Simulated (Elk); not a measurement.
**FeClO: parallel, opposed and spinless runs**

Wanted: the moments of FeClO and the energy of each order that was tried.

Main program and level: Elk 11.2.3 (patched build); PBE with U = 4.50 eV on Fe d; all-electron APW+lo, Dirac cores, scalar-relativistic bands.

This is a report of a sequence of runs, with most program output left out.

The database entry behind the starting cell differs from later determinations by our own check (an axis about 3.3 % short against later determinations), so it need not match the best structure at ambient conditions.

**1. Starting point**

Symmetry: Pmmn, No. 59, orthorhombic system. The conventional cell has a = 3.300 Å, b = 3.750 Å, c = 7.650 Å, α = 90.00°, β = 90.00°, γ = 90.00°. Fe has 4 O at 1.88 to 2.15 Å and 2 Cl at 2.29 Å nearest. Nearest to Cl lie 2 Fe at 2.29 Å. O has 4 Fe at 1.88 to 2.15 Å nearest. Farther neighbours and most contacts between anions are not listed.

**2. Start 1: ferro ++**

Parallel moments need no larger cell; this start tests for a ferromagnetic state only. A Hubbard U of customary size acts on the open shell; it was not fitted to this crystal.

The last three numbers of an atom's line are a seed field in its sphere. It points against the wanted moment and shrinks by the factor reducebf each loop.

File elk.in:

```
tasks
  0

xctype
  20

rgkmax
  7.0

nempty
  8

swidth
  0.001837

reducebf
  0.6

epsengy
  1e-05

maxscl
  100

lmaxi
  3

lmaxo
  10

lmaxapw
  10

spinpol
  .true.

sppath
  './'

avec
  6.23609621127 0.00000000000 0.00000000000
  0.00000000000 7.08647296735 0.00000000000
  0.00000000000 0.00000000000 14.45640485339

atoms
  3
  'Fe.in'
  2
  0.0000000000 0.5000000000 0.0970000000   0.000000 0.000000 -0.400000
  0.5000000000 0.0000000000 0.9030000000   0.000000 0.000000 -0.400000
  'Cl.in'
  2
  0.5000000000 0.5000000000 0.3050000000   0.000000 0.000000 0.000000
  0.0000000000 0.0000000000 0.6950000000   0.000000 0.000000 0.000000
  'O.in'
  2
  0.5000000000 0.5000000000 0.9170000000   0.000000 0.000000 0.000000
  0.0000000000 0.0000000000 0.0830000000   0.000000 0.000000 0.000000

ngridk
  8 6 4

dft+u
  1 1
  1 2 0.165372 0.000000
```

Started as:

```console
$ OMP_NUM_THREADS=4 elk
```

The job ended after 25 min (4 threads of Arm Neoverse V1, shared host; peak memory 0.69 GiB).

Spin moment in the muffin-tin sphere by atom:

```tsv
atom	spin moment in the muffin-tin sphere (μB)
Fe1	4.09
Fe2	4.09
Cl3	0.25
Cl4	0.25
O5	0.37
O6	0.37
```

Read from the output:

```
density of states at the Fermi level : 0.003510 states/eV/cell
moment between the spheres           : 0.5691 μB
magnetization                        : 10.000 μB
final state                          : ferromagnetic
```

After 26 cycles the largest moment stands at 4.09 μB.

**3. Run 2 (antiferro +-)**

Another pattern of signs weighs the neighbour shells otherwise.

Changes to elk.in since step 2:

```diff
@@ -49,3 +49,3 @@
   0.0000000000 0.5000000000 0.0970000000   0.000000 0.000000 -0.400000
-  0.5000000000 0.0000000000 0.9030000000   0.000000 0.000000 -0.400000
+  0.5000000000 0.0000000000 0.9030000000   0.000000 0.000000 0.400000
   'Cl.in'
```

Started as:

```console
$ OMP_NUM_THREADS=4 elk
```

Wall time 35 min (4 threads); peak memory 0.73 GiB; 2.3 h of CPU time.

Spin moment in the muffin-tin sphere by atom:

```tsv
atom	spin moment in the muffin-tin sphere (μB)
Fe1	4.07
Fe2	-4.07
Cl3	0.23
Cl4	-0.23
O5	-0.05
O6	0.05
```

Numbers from this step:

```yaml
density_of_states_at_the_fermi_level: 2.10e-4 states/eV/cell
moment_between_the_spheres: 0 μB
magnetization: 0 μB
final_state: antiferromagnetic
```

It lies 8.96 meV a seeded atom under the first start, and its largest moment is 4.07 μB against 4.09 μB.

**4. Run 3 (no spin polarisation)**

A run without seeds gives the energy of the state without moments.

Changes to elk.in since step 3:

```diff
@@ -14,5 +14,2 @@
   0.001837
-
-reducebf
-  0.6
 
@@ -33,5 +30,2 @@
 
-spinpol
-  .true.
-
 sppath
@@ -48,4 +42,4 @@
   2
-  0.0000000000 0.5000000000 0.0970000000   0.000000 0.000000 -0.400000
-  0.5000000000 0.0000000000 0.9030000000   0.000000 0.000000 0.400000
+  0.0000000000 0.5000000000 0.0970000000   0.000000 0.000000 0.000000
+  0.5000000000 0.0000000000 0.9030000000   0.000000 0.000000 0.000000
   'Cl.in'
```

Started as:

```console
$ OMP_NUM_THREADS=4 elk
```

It took 9.4 min on 4 threads; peak memory 0.61 GiB.

Read from the output:

* density of states at the Fermi level: 4.426 states/eV/cell
* final state: non-magnetic (no spin polarisation)

It lies 1926 meV a seeded atom over the first start.

**5. Ranking**

These are free energies at a smearing of 0.05 eV, so its entropy term is in the differences. They are divided by the number of seeded atoms, so that cells of unlike size compare.

Orders:

```tsv
start	final state	typed order kept	energy over the lowest (meV a seeded atom)	largest sphere moment (μB)	net moment (μB a primitive cell)	DOS at the Fermi level (states/eV a primitive cell)	mesh matched	CPU time (s)
ferro ++	ferromagnetic	yes	8.961	4.091	10	0.00351	yes	6072
antiferro +-	antiferromagnetic	yes	0	4.072	0	2.10e-4	yes	8339
no spin polarisation	non-magnetic	-	1935	0	0	4.426	yes	2237
```

**6. Summary of results**

```yaml
lowest_state_found: antiferromagnetic (typed antiferro +-)
largest_site_moment: 4.07 μB
next_state: ferromagnetic, 8.96 meV a seeded atom higher
run_without_spin_seeds_over_the_lowest: 1935 meV a seeded atom
```

The lowest state found is antiferromagnetic, reached from the start antiferro +-, with moments up to 4.07 μB. The next state costs 9.0 meV a seeded atom. Under a U a spinless open shell is left with part-filled orbitals, which the U penalises, so its energy is no clean measure of what the moments gain. This is the lowest of 3 finished starts, no proof of the ground state. A linearisation energy was not found in some loops, which can move the energies.

[Logs and program files are shortened in this print: banners, set-up blocks, solver, clock and traceback lines can be left out without a mark of their own.]

[Logs are printed without paths, hosts, clocks, repeated set-up lines and the standing remarks that a program may print on its own settings, such as how far it seeks lower states.]

[Hosts, paths, dates, database ids (printed as entryN), source tags and the programs' standing remarks are cut or masked in the printed files.]

[Where a cell is said to come from a database of computed structures, the database is the Materials Project.]
